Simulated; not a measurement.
# YPO4 (I4_1/amd): the host for defect calculations, part 3 of 3

Aim: the runs on the perfect crystal YPO4 (I4_1/amd) that a defect calculation needs first.

Plane-wave PAW DFT, LDA; single point of the host's primitive cell on a dense mesh (the session's first sound run).

So far: The starting structure; Primitive cell on a dense mesh; Self-consistent run; Defect free supercell relaxed from its symmetric sites.

### 5. Defect free supercell relaxed from displaced atoms

This step: plane-wave PAW DFT, LDA; relaxation of the defect-free supercell from random displacements, a test of the host's stability.

Contents of pristine.rattled/input.yaml:

```yaml
crystal:
  lattice:
    - [-6.8120032221, 6.8120032221, 5.961320213]
    - [6.8120032221, -6.8120032221, 5.961320213]
    - [6.8120032221, 6.8120032221, -5.961320213]
  atoms:
    - { symbol: "Y", position: [0.0, 0.0, 0.0] }
    - { symbol: "Y", position: [0.375, 0.125, 0.25] }
    - { symbol: P, position: [0.125, 0.375, 0.25] }
    - { symbol: P, position: [0.25, 0.25, 0.0] }
    - { symbol: O, position: [0.0813462288, 0.1694601328, 0.4118860959] }
    - { symbol: O, position: [0.0444601328, 0.3825740369, 0.3381139041] }
    - { symbol: O, position: [0.0444601328, 0.2063462288, 0.161886096] }
    - { symbol: O, position: [0.2575740369, 0.1694601328, 0.088113904] }
    - { symbol: O, position: [0.3305398672, 0.2424259631, 0.4118860959] }
    - { symbol: O, position: [0.2936537712, 0.4555398672, 0.3381139041] }
    - { symbol: O, position: [0.1174259631, 0.4555398672, 0.161886096] }
    - { symbol: O, position: [0.3305398672, 0.4186537712, 0.088113904] }
    - { symbol: "Y", position: [0.0, 0.0, 0.5] }
    - { symbol: "Y", position: [0.375, 0.125, 0.75] }
    - { symbol: P, position: [0.125, 0.375, 0.75] }
    - { symbol: P, position: [0.25, 0.25, 0.5] }
    - { symbol: O, position: [0.0813462288, 0.1694601328, 0.911886096] }
    - { symbol: O, position: [0.0444601328, 0.3825740369, 0.8381139041] }
    - { symbol: O, position: [0.0444601328, 0.2063462288, 0.661886096] }
    - { symbol: O, position: [0.2575740369, 0.1694601328, 0.588113904] }
    - { symbol: O, position: [0.3305398672, 0.2424259631, 0.911886096] }
    - { symbol: O, position: [0.2936537712, 0.4555398672, 0.8381139041] }
    - { symbol: O, position: [0.1174259631, 0.4555398672, 0.661886096] }
    - { symbol: O, position: [0.3305398672, 0.4186537712, 0.588113904] }
    - { symbol: "Y", position: [0.0, 0.5, 0.0] }
    - { symbol: "Y", position: [0.375, 0.625, 0.25] }
    - { symbol: P, position: [0.125, 0.875, 0.25] }
    - { symbol: P, position: [0.25, 0.75, 0.0] }
    - { symbol: O, position: [0.0813462288, 0.6694601329, 0.4118860959] }
    - { symbol: O, position: [0.0444601328, 0.8825740369, 0.3381139041] }
    - { symbol: O, position: [0.0444601328, 0.7063462288, 0.161886096] }
    - { symbol: O, position: [0.2575740369, 0.6694601329, 0.088113904] }
    - { symbol: O, position: [0.3305398672, 0.7424259631, 0.4118860959] }
    - { symbol: O, position: [0.2936537712, 0.9555398672, 0.3381139041] }
    - { symbol: O, position: [0.1174259631, 0.9555398672, 0.161886096] }
    - { symbol: O, position: [0.3305398672, 0.9186537712, 0.088113904] }
    - { symbol: "Y", position: [0.0, 0.5, 0.5] }
    - { symbol: "Y", position: [0.375, 0.625, 0.75] }
    - { symbol: P, position: [0.125, 0.875, 0.75] }
    - { symbol: P, position: [0.25, 0.75, 0.5] }
    - { symbol: O, position: [0.0813462288, 0.6694601329, 0.911886096] }
    - { symbol: O, position: [0.0444601328, 0.8825740369, 0.8381139041] }
    - { symbol: O, position: [0.0444601328, 0.7063462288, 0.661886096] }
    - { symbol: O, position: [0.2575740369, 0.6694601329, 0.588113904] }
    - { symbol: O, position: [0.3305398672, 0.7424259631, 0.911886096] }
    - { symbol: O, position: [0.2936537712, 0.9555398672, 0.8381139041] }
    - { symbol: O, position: [0.1174259631, 0.9555398672, 0.661886096] }
    - { symbol: O, position: [0.3305398672, 0.9186537712, 0.588113904] }
    - { symbol: "Y", position: [0.5, 0.0, 0.0] }
    - { symbol: "Y", position: [0.875, 0.125, 0.25] }
    - { symbol: P, position: [0.625, 0.375, 0.25] }
    - { symbol: P, position: [0.75, 0.25, 0.0] }
    - { symbol: O, position: [0.5813462288, 0.1694601328, 0.4118860959] }
    - { symbol: O, position: [0.5444601329, 0.3825740369, 0.3381139041] }
    - { symbol: O, position: [0.5444601329, 0.2063462288, 0.161886096] }
    - { symbol: O, position: [0.7575740369, 0.1694601328, 0.088113904] }
    - { symbol: O, position: [0.8305398671, 0.2424259631, 0.4118860959] }
    - { symbol: O, position: [0.7936537712, 0.4555398672, 0.3381139041] }
    - { symbol: O, position: [0.6174259631, 0.4555398672, 0.161886096] }
    - { symbol: O, position: [0.8305398671, 0.4186537712, 0.088113904] }
    - { symbol: "Y", position: [0.5, 0.0, 0.5] }
    - { symbol: "Y", position: [0.875, 0.125, 0.75] }
    - { symbol: P, position: [0.625, 0.375, 0.75] }
    - { symbol: P, position: [0.75, 0.25, 0.5] }
    - { symbol: O, position: [0.5813462288, 0.1694601328, 0.911886096] }
    - { symbol: O, position: [0.5444601329, 0.3825740369, 0.8381139041] }
    - { symbol: O, position: [0.5444601329, 0.2063462288, 0.661886096] }
    - { symbol: O, position: [0.7575740369, 0.1694601328, 0.588113904] }
    - { symbol: O, position: [0.8305398671, 0.2424259631, 0.911886096] }
    - { symbol: O, position: [0.7936537712, 0.4555398672, 0.8381139041] }
    - { symbol: O, position: [0.6174259631, 0.4555398672, 0.661886096] }
    - { symbol: O, position: [0.8305398671, 0.4186537712, 0.588113904] }
    - { symbol: "Y", position: [0.5, 0.5, 0.0] }
    - { symbol: "Y", position: [0.875, 0.625, 0.25] }
    - { symbol: P, position: [0.625, 0.875, 0.25] }
    - { symbol: P, position: [0.75, 0.75, 0.0] }
    - { symbol: O, position: [0.5813462288, 0.6694601329, 0.4118860959] }
    - { symbol: O, position: [0.5444601329, 0.8825740369, 0.3381139041] }
    - { symbol: O, position: [0.5444601329, 0.7063462288, 0.161886096] }
    - { symbol: O, position: [0.7575740369, 0.6694601329, 0.088113904] }
    - { symbol: O, position: [0.8305398671, 0.7424259631, 0.4118860959] }
    - { symbol: O, position: [0.7936537712, 0.9555398672, 0.3381139041] }
    - { symbol: O, position: [0.6174259631, 0.9555398672, 0.161886096] }
    - { symbol: O, position: [0.8305398671, 0.9186537712, 0.088113904] }
    - { symbol: "Y", position: [0.5, 0.5, 0.5] }
    - { symbol: "Y", position: [0.875, 0.625, 0.75] }
    - { symbol: P, position: [0.625, 0.875, 0.75] }
    - { symbol: P, position: [0.75, 0.75, 0.5] }
    - { symbol: O, position: [0.5813462288, 0.6694601329, 0.911886096] }
    - { symbol: O, position: [0.5444601329, 0.8825740369, 0.8381139041] }
    - { symbol: O, position: [0.5444601329, 0.7063462288, 0.661886096] }
    - { symbol: O, position: [0.7575740369, 0.6694601329, 0.588113904] }
    - { symbol: O, position: [0.8305398671, 0.7424259631, 0.911886096] }
    - { symbol: O, position: [0.7936537712, 0.9555398672, 0.8381139041] }
    - { symbol: O, position: [0.6174259631, 0.9555398672, 0.661886096] }
    - { symbol: O, position: [0.8305398671, 0.9186537712, 0.588113904] }
basis:
  ecutwfc: 420
  xc_grid: 2
hamiltonian:
  xc: lda
kpoints:
  mp_grid: { grid: [1, 1, 1] }
scf:
  occupations: { method: fermi_dirac, width: 0.01 }
  max_iter: 80
output:
  forces: true
relax:
  f_tol: 0.01
  max_steps: 120
  random_displacement: { amplitude: 0.08, seed: 57 }
checkpoint:
  write: "../pristine.rattled.run"
  compress: false
  write_wavefunctions: false
  write_every: 100000
```

Launch:

```sh
> dft run input.yaml --threads 4 --pin off --max-ram 7536MiB --backend cpu --events-out ev --progress --plain --runs-dir out
```

Numbers of over 12 decimals in the logs are rounded to 6 here.

The log of the run:

```text
[...]
Crystal: 96 atoms, lattice volume = 1106.502 Å³
Basis set: ecut = 420 eV, 21583 PW (Γ), exchange–correlation on 160×160×160 points (8 copies of the dense FFT grid, shifted against one another)
Bands: 416, of which v1, the nominal top of the filled ones, is band 320 counted from 1 (319 counted from 0)
Symmetry: 1 space group operations
k-points: 1
[...]
SCF iter   1: F=—  HF=-107213.001610 eV  |F-HF|=—  |Δ(HF+E_count)|=         —  Δρ=1.53e-2  dr2=2.18e0  ethr=1.77e-3  ⟨swp⟩=6.0  Hψ=1936  notcnv=0  defer=69
[...]
SCF iter   8: F=-107212.392987 eV  HF=-107212.392987 eV  |F-HF|=3.74e-9  |Δ(HF+E_count)|=   5.92e-7  Δρ=5.15e-6  dr2=2.71e-7  ethr=3.91e-10  ⟨swp⟩=4.0  Hψ=1172  notcnv=0
SCF 1 converged in 8 iterations: F = -107212.392987 eV  dr2 = 2.71e-7
[...]
relax step   1: F+E_penalty+E_count = -107212.39298738 eV  Δ(F+E_penalty+E_count) = +0.000e0 eV  max|allowed force component| = 1.038e1 eV/Å  Δτ_max = 0.0000 Å  (8 SCF iters, dr2 threshold 2.50e-6 eV, accepted)
[... the SCF cycles and remarks between the steps are left out from here to the last step ...]
relax step   2: F+E_penalty+E_count = -107218.93920252 eV  Δ(F+E_penalty+E_count) = -6.546e0 eV  max|allowed force component| = 5.273e0 eV/Å  Δτ_max = 0.1325 Å  (7 SCF iters, dr2 threshold 1.00e-4 eV, accepted)
relax step   3: F+E_penalty+E_count = -107222.34518139 eV  Δ(F+E_penalty+E_count) = -3.406e0 eV  max|allowed force component| = 9.462e-2 eV/Å  Δτ_max = 0.1001 Å  (7 SCF iters, dr2 threshold 1.00e-4 eV, accepted)
relax step   4: F+E_penalty+E_count = -107222.35067549 eV  Δ(F+E_penalty+E_count) = -5.494e-3 eV  max|allowed force component| = 1.893e-3 eV/Å  Δτ_max = 0.0120 Å  (6 SCF iters, dr2 threshold 5.60e-7 eV, accepted)
[...]
SCF iter   2: F=-107222.350676 eV  HF=-107222.350676 eV  |F-HF|=2.27e-9  |Δ(HF+E_count)|=   2.96e-8  Δρ=1.33e-6  dr2=2.18e-8  ethr=1.56e-11  ⟨swp⟩=2.0  Hψ=1327  notcnv=0
SCF 5 converged in 2 iterations: F = -107222.350676 eV  dr2 = 2.18e-8
relax step   5: F+E_penalty+E_count = -107222.35067556 eV  Δ(F+E_penalty+E_count) = -7.394e-8 eV  max|allowed force component| = 1.882e-3 eV/Å  Δτ_max = 0.0000 Å  (2 SCF iters, accepted)
SCF converged after 2 iterations
Free energy (F): -107222.350676 eV
[...]
Internal energy: -107222.350676 eV  (E = F + TS)
E sigma→0 (E₀):  -107222.350676 eV
Fermi energy:    9.872468 eV
[...]
--- Forces (eV/Å), atoms counted from 1 ---
  atom   1  Y     -0.00006341    -0.00050484     0.00020859
  atom   2  Y      0.00049369     0.00049526     0.00039493
  atom   3  P     -0.00000206    -0.00115089     0.00060861
  atom   4  P      0.00004112    -0.00033919     0.00010659
  atom   5  O     -0.00030013     0.00061140     0.00009066
  atom   6  O      0.00130000     0.00006744     0.00026055
  atom   7  O      0.00036941    -0.00066075    -0.00005854
  atom   8  O      0.00078658    -0.00039497     0.00021299
  atom   9  O      0.00109158    -0.00034374    -0.00036185
  atom  10  O      0.00046251     0.00042481     0.00030403
  atom  11  O     -0.00089106     0.00132446     0.00014634
  atom  12  O     -0.00030993     0.00138276    -0.00086719
  atom  13  Y     -0.00067468     0.00083078     0.00029110
  atom  14  Y     -0.00000734     0.00011330    -0.00054090
  atom  15  P     -0.00043216     0.00021582    -0.00069989
  atom  16  P     -0.00089232     0.00065811    -0.00001691
  atom  17  O     -0.00017562     0.00018994    -0.00008060
  atom  18  O     -0.00023977     0.00040461    -0.00027763
  atom  19  O      0.00054282    -0.00035525     0.00053713
  atom  20  O      0.00027042     0.00027014     0.00028606
  atom  21  O      0.00017642    -0.00003666    -0.00045498
  atom  22  O      0.00125707     0.00049071     0.00027433
  atom  23  O     -0.00091602     0.00003715    -0.00008011
  atom  24  O      0.00102941     0.00063136     0.00019326
  atom  25  Y     -0.00020868    -0.00063174     0.00097681
  atom  26  Y      0.00027756    -0.00036827     0.00014510
  atom  27  P     -0.00073608    -0.00144178     0.00026008
  atom  28  P     -0.00040398     0.00092544     0.00099632
  atom  29  O     -0.00061193     0.00011774     0.00012755
  atom  30  O      0.00051812    -0.00065130    -0.00016546
  atom  31  O      0.00031867     0.00065387     0.00005791
  atom  32  O      0.00002718     0.00050668     0.00047460
  atom  33  O      0.00020733     0.00016807    -0.00044979
  atom  34  O      0.00037447    -0.00024695     0.00019074
  atom  35  O      0.00044177    -0.00065276     0.00049393
  atom  36  O     -0.00010133    -0.00080325    -0.00123580
  atom  37  Y     -0.00034494    -0.00014249    -0.00001130
  atom  38  Y      0.00016599     0.00010387    -0.00026161
  atom  39  P     -0.00022323    -0.00188179     0.00163657
  atom  40  P      0.00014849     0.00012107    -0.00169390
[...]
atom  85  Y     -0.00031092     0.00040334     0.00072714
  atom  86  Y     -0.00005815     0.00062288     0.00070882
  atom  87  P     -0.00011670    -0.00018942    -0.00087026
  atom  88  P      0.00004031     0.00093757     0.00143569
  atom  89  O      0.00014264     0.00061391     0.00042345
  atom  90  O     -0.00004945    -0.00093372     0.00019650
  atom  91  O      0.00005818     0.00061154     0.00057446
  atom  92  O      0.00015536     0.00014742    -0.00029296
  atom  93  O      0.00084564     0.00047235     0.00088116
  atom  94  O     -0.00029547    -0.00000589     0.00052178
  atom  95  O     -0.00040410    -0.00033084    -0.00088547
  atom  96  O      0.00065004    -0.00086187    -0.00004457
  max |Σ_I F_I| component: 5.03e-5 eV/Å
--- Relaxed structure (5 steps of the walk, 5 accepted, 0 SCFs on fresh bases) ---
  F+E_penalty+E_count = -107222.35067556 eV   max|allowed force component| = 1.882e-3 eV/Å
  atoms:
    - { symbol: Y, position: [0.000419, 0.000242, -0.000238] }
    - { symbol: Y, position: [0.375412, 0.125241, 0.249741] }
    - { symbol: P, position: [0.125393, 0.375246, 0.249729] }
    - { symbol: P, position: [0.250408, 0.250255, -0.000252] }
    - { symbol: O, position: [0.081737, 0.169701, 0.411606] }
    - { symbol: O, position: [0.044872, 0.382809, 0.337851] }
    - { symbol: O, position: [0.044862, 0.206604, 0.161618] }
    - { symbol: O, position: [0.257993, 0.169731, 0.087865] }
    - { symbol: O, position: [0.330928, 0.242665, 0.411617] }
    - { symbol: O, position: [0.294038, 0.455775, 0.337811] }
    - { symbol: O, position: [0.117803, 0.455803, 0.161646] }
    - { symbol: O, position: [0.330903, 0.418899, 0.087819] }
    - { symbol: Y, position: [0.000396, 0.000267, 0.499747] }
    - { symbol: Y, position: [0.375404, 0.125269, 0.749737] }
    - { symbol: P, position: [0.125405, 0.375263, 0.749740] }
    - { symbol: P, position: [0.250382, 0.250246, 0.499714] }
    - { symbol: O, position: [0.081764, 0.169701, 0.911634] }
    - { symbol: O, position: [0.044891, 0.382847, 0.837867] }
    - { symbol: O, position: [0.044855, 0.206616, 0.661630] }
    - { symbol: O, position: [0.257961, 0.169731, 0.587840] }
    - { symbol: O, position: [0.330965, 0.242694, 0.911659] }
    - { symbol: O, position: [0.294047, 0.455761, 0.837808] }
    - { symbol: O, position: [0.117833, 0.455817, 0.661652] }
    - { symbol: O, position: [0.330901, 0.418891, 0.587794] }
    - { symbol: Y, position: [0.000384, 0.500258, -0.000259] }
    - { symbol: Y, position: [0.375389, 0.625257, 0.249731] }
    - { symbol: P, position: [0.125429, 0.875249, 0.249770] }
    - { symbol: P, position: [0.250389, 0.750248, -0.000271] }
    - { symbol: O, position: [0.081793, 0.669743, 0.411652] }
    - { symbol: O, position: [0.044904, 0.882831, 0.337884] }
    - { symbol: O, position: [0.044866, 0.706604, 0.161646] }
    - { symbol: O, position: [0.257943, 0.669709, 0.087836] }
    - { symbol: O, position: [0.330980, 0.742712, 0.411661] }
    - { symbol: O, position: [0.294071, 0.955773, 0.337860] }
    - { symbol: O, position: [0.117852, 0.955775, 0.161651] }
    - { symbol: O, position: [0.330961, 0.918899, 0.087848] }
    - { symbol: Y, position: [0.000427, 0.500276, 0.499747] }
    - { symbol: Y, position: [0.375414, 0.625254, 0.749740] }
    - { symbol: P, position: [0.125415, 0.875277, 0.749751] }
    - { symbol: P, position: [0.250438, 0.750283, 0.499762] }
    - { symbol: O, position: [0.081750, 0.669736, 0.911626] }
    - { symbol: O, position: [0.044881, 0.882848, 0.837857] }
    - { symbol: O, position: [0.044860, 0.706638, 0.661613] }
    - { symbol: O, position: [0.258006, 0.669746, 0.587871] }
    - { symbol: O, position: [0.330923, 0.742658, 0.911623] }
    - { symbol: O, position: [0.294055, 0.955792, 0.837850] }
    - { symbol: O, position: [0.117863, 0.955854, 0.661675] }
    - { symbol: O, position: [0.330971, 0.918921, 0.587879] }
    - { symbol: Y, position: [0.500399, 0.000251, -0.000268] }
    - { symbol: Y, position: [0.875395, 0.125250, 0.249730] }
    - { symbol: P, position: [0.625409, 0.375261, 0.249758] }
    - { symbol: P, position: [0.750398, 0.250260, -0.000259] }
    - { symbol: O, position: [0.581784, 0.169716, 0.411626] }
    - { symbol: O, position: [0.544891, 0.382813, 0.337888] }
    - { symbol: O, position: [0.544866, 0.206617, 0.161625] }
    - { symbol: O, position: [0.757970, 0.169736, 0.087860] }
    - { symbol: O, position: [0.830968, 0.242698, 0.411635] }
    - { symbol: O, position: [0.794055, 0.455784, 0.337839] }
    - { symbol: O, position: [0.617830, 0.455831, 0.161690] }
    - { symbol: O, position: [0.830903, 0.418902, 0.087830] }
    - { symbol: Y, position: [0.500449, 0.000285, 0.499768] }
    - { symbol: Y, position: [0.875430, 0.125271, 0.749770] }
    - { symbol: P, position: [0.625385, 0.375263, 0.749728] }
    - { symbol: P, position: [0.750427, 0.250270, 0.499739] }
[...]
- { symbol: Y, position: [0.500394, 0.500251, -0.000255] }
    - { symbol: Y, position: [0.875411, 0.625262, 0.249763] }
    - { symbol: P, position: [0.625395, 0.875249, 0.249734] }
    - { symbol: P, position: [0.750405, 0.750232, -0.000257] }
[...]
- { symbol: O, position: [0.830968, 0.742709, 0.411658] }
    - { symbol: O, position: [0.794035, 0.955796, 0.337868] }
    - { symbol: O, position: [0.617826, 0.955759, 0.161603] }
    - { symbol: O, position: [0.830961, 0.918874, 0.087875] }
    - { symbol: Y, position: [0.500382, 0.500249, 0.499721] }
    - { symbol: Y, position: [0.875388, 0.625254, 0.749721] }
    - { symbol: P, position: [0.625427, 0.875268, 0.749762] }
    - { symbol: P, position: [0.750398, 0.750256, 0.499738] }
    - { symbol: O, position: [0.581763, 0.669711, 0.911634] }
    - { symbol: O, position: [0.544901, 0.882827, 0.837882] }
    - { symbol: O, position: [0.544862, 0.706624, 0.661617] }
    - { symbol: O, position: [0.757958, 0.669713, 0.587839] }
    - { symbol: O, position: [0.830930, 0.742657, 0.911626] }
    - { symbol: O, position: [0.794065, 0.955785, 0.837870] }
    - { symbol: O, position: [0.617877, 0.955841, 0.661686] }
    - { symbol: O, position: [0.830936, 0.918896, 0.587860] }
```

It took 20 s on 4 threads of Intel Xeon 6975P-C (Granite Rapids), shared host; peak memory 1.6 GiB; 73 s of CPU time.

Relaxation path:

```csv
step,energy less that of the first step (eV),largest force component (eV/Å)
1,0.0000,10.3789
2,-6.5462,5.2727
3,-9.9522,0.0946
4,-9.9577,0.0019
5,-9.9577,0.0019
```

The relaxation ends 104 meV an atom lower than the displaced start, with a largest force component of 0.0019 eV/Å.

### 6. What came out

```yaml
supercell_relaxed_in_its_symmetry_less_the_displaced_and_relaxed_one: 0.000 eV
energy_an_atom_at_the_zone_centre_alone_less_that_on_the_dense_mesh: 0.002 eV
```

Step 5: The energy fell by 9.958 eV from the randomly displaced start; the atoms end within 0.005 Å of the sites as typed, once the mean shift is taken out. The displaced cell ends within 0.01 eV of the symmetric one relaxed in its symmetry, so no lower structure shows in this supercell. All at zero temperature.

[Logs are printed without paths, hosts, clocks, repeated set-up lines and the standing remarks that a program may print on its own settings, such as how far it seeks lower states.]

[Hosts, paths, dates, database ids (printed as entryN), source tags and the programs' standing remarks are cut or masked in the printed files.]

[Runs of the host that timed out are not shown.]

[For some hosts the program warned that the k-mesh of the response run may be too coarse for force constants and the static dielectric constant; such warnings are not always shown.]
